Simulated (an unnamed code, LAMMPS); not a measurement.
**What do other settings change for liquid K2Si2O5 at 1350 K (117 atoms)?**

Density of this cell: 2.22 g/cm³. The cell holds 117 atoms: 26 K, 65 O and 26 Si. Cell: a = 12.768 Å, b = 12.768 Å, c = 12.768 Å, α = 90.0°, β = 90.0°, γ = 90.0°. 117 atoms (26 K, 65 O, 26 Si) placed at random at 2.18 g/cm³, melted at 4500 K for 20 ps at fixed volume with the Morse and Coulomb pair potential with partial charges (Pedone, Malavasi, Menziani, Cormack and Segre, J. Phys. Chem. B 110, 11780 (2006)). Snapshot at the end of a hold of 20 ps at 1350 K and zero pressure.

Geometry: as built.

Reference run: Kohn-Sham DFT, PBE, PAW (set soft_2), plane waves (unnamed code), cutoff 420 eV, Γ point, fermi-dirac smearing of 0.116 eV.

| Item | Value |
| --- | --- |
| r.m.s. force component | 2.504 eV/Å |
| pressure | 4.707 GPa |
| gap (highest filled to lowest empty level) | 1.022 eV |
| SCF cycles | 12 |
| time | 94 s on 4 threads of Arm Neoverse N1, shared host |

**Question.** The same geometry is run again with each of these changes. How far do the results move, and how long does each run take?
- support functions low
- functional r2SCAN (500 eV)
- rPW86 exchange with PBE correlation+rVV10
- k-mesh 2×2×2

Each row is set against the plane-wave reference (Kohn-Sham DFT, PBE, PAW (set soft_2), plane waves; r.m.s. force component 2.50 eV/Å). Energies are set beside the reference only for runs with its functional, potentials and electron count. Times are for 4 threads of Arm Neoverse N1, shared host. The reference's time includes grids, which some other runs skip.

```csv
run,"Δ force, r.m.s. (meV/Å)",share of r.m.s. force (%),Δ energy (meV/atom),Δ pressure (GPa),Δ gap (eV),cycles,time,host memory (GiB)
reference,-,-,-,-,-,12,94 s,2.9
support functions low,0.825,0.0329,-4.13,0.0065,-0.0015,13,5.2 min,4.2
functional r2SCAN (500 eV),167,6.66,-,-3.07,0.438,12,3.3 min,5.8
rPW86 exchange with PBE correlation+rVV10,60.7,2.42,-,-0.662,-0.163,12,1.9 min,3.4
k-mesh 2×2×2,2.37,0.0947,-0.264,0.001,-0.0187,12,18 min,7.4
```

Among the changes of functional, dispersion, potentials or spin set against this reference, functional r2SCAN (500 eV) moves the forces most, by 167 meV/Å r.m.s. (6.7 %). Among numerical settings the force difference runs from 0.82 meV/Å (support functions low) to 2.4 meV/Å (k-mesh 2×2×2). At 117 atoms the run with support functions low takes roughly 3.3 times the time of plane waves (whose run also made extra analyses, so the like-for-like ratio is larger), in 13 SCF cycles against 12. Differences between support functions and plane waves include what basis error the plane-wave run still has. 

[Logs are printed without paths, hosts, clocks, repeated set-up lines and the standing remarks that a program may print on its own settings, such as how far it seeks lower states.]

[Hosts, paths, dates, database ids (printed as entryN), source tags and the programs' standing remarks are cut or masked in the printed files.]
